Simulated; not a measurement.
## Pt (Fm-3m, 1 atom in the cell): heat capacity C_V against temperature, fitted and tested on a withheld row

System: Pt (Fm-3m, 1 atom in the cell), 1 Pt in the cell. Cell as run: a = 2.770, b = 2.770, c = 2.770 Å, angles 60.0, 60.0, 60.0°, 1 atoms. From the study “Pt (Fm-3m, 1 atom in the cell): from the cell to its phonons”.

Method: DFT PBEsol, scalar-relativistic, plane waves, PAW. Settings shared by all rows: cutoff 420 eV, 20×20×20 k-mesh, 4×4×4 q-mesh, Methfessel-Paxton occupations, smearing width 0.2 eV. Spin-orbit coupling is left out, which can matter for the heavy elements here. These are harmonic frequencies at zero temperature: anharmonic shifts, linewidths and thermal expansion are left out.

Harmonic thermodynamic functions per atom, from the density of states. Interpolated from a 4×4×4 q mesh.

The table, with one value held back:

| temperature (K) | heat capacity C_V (J/mol-atom/K) |
| --- | --- |
| 0 | 0.00 |
| 50 | 10.52 |
| 100 | 19.17 |
| 200 | 23.25 |
| 300 | 24.17 |
| 400 | ? |
| 500 | 24.66 |
| 600 | 24.74 |
| 700 | 24.80 |
| 800 | 24.83 |
| 900 | 24.85 |
| 1000 | 24.87 |

Fit the rows given and predict the heat capacity C_V at temperature = 400 K.

**Law.** At high temperature the harmonic heat capacity approaches 3R as C_V = 3R (1 − Θ²/20T² + b/T⁴), a parabola in 1/T², with Θ the second-moment Debye temperature. Only rows above 0.85 × 3R are used. In symbols, C_V = c0 + c1 w + c2 w², w = 10⁴/T², with heat capacity C_V in J/mol-atom/K.

**Fit.** Least squares on 8 rows gives c0 = 24.9395, c1 = -7.0608 and c2 = 1.2118.

| temperature (K) | w | computed | fit | computed − fit |
| --- | --- | --- | --- | --- |
| 200 | 0.25 | 23.25 | 23.250 | 0.000 |
| 300 | 0.11111 | 24.17 | 24.170 | 0.000 |
| 500 | 0.04 | 24.66 | 24.659 | 0.001 |
| 600 | 0.027778 | 24.74 | 24.744 | -0.004 |
| 700 | 0.020408 | 24.80 | 24.796 | 0.004 |
| 800 | 0.015625 | 24.83 | 24.829 | 0.001 |
| 900 | 0.012346 | 24.85 | 24.853 | -0.003 |
| 1000 | 0.01 | 24.87 | 24.869 | 0.001 |

The intercept, 24.94, stands against 3R = 24.94 J/(mol K). From the linear term, Θ = √(−20 × 10⁴ c1 / c0) = 238 K.

**Prediction.** At temperature = 400 K, w = 0.0625, so the law predicts 24.503 J/mol-atom/K. The computed value is 24.50 J/mol-atom/K, within one unit of its last digit of the prediction. The row lies between fitted rows, so this is an interpolation. The miss is of the size of the rounding of the printed values.

Run time: 2.7 min on 4 threads of Arm Neoverse V1, shared host (DFPT phonons, PBEsol, Pt, 1 atom, k-mesh 20×20×20, cutoff 420 eV, q-mesh 4×4×4).

[Hosts, paths, dates, database ids (printed as entryN), source tags and the programs' standing remarks are cut or masked in the printed files.]
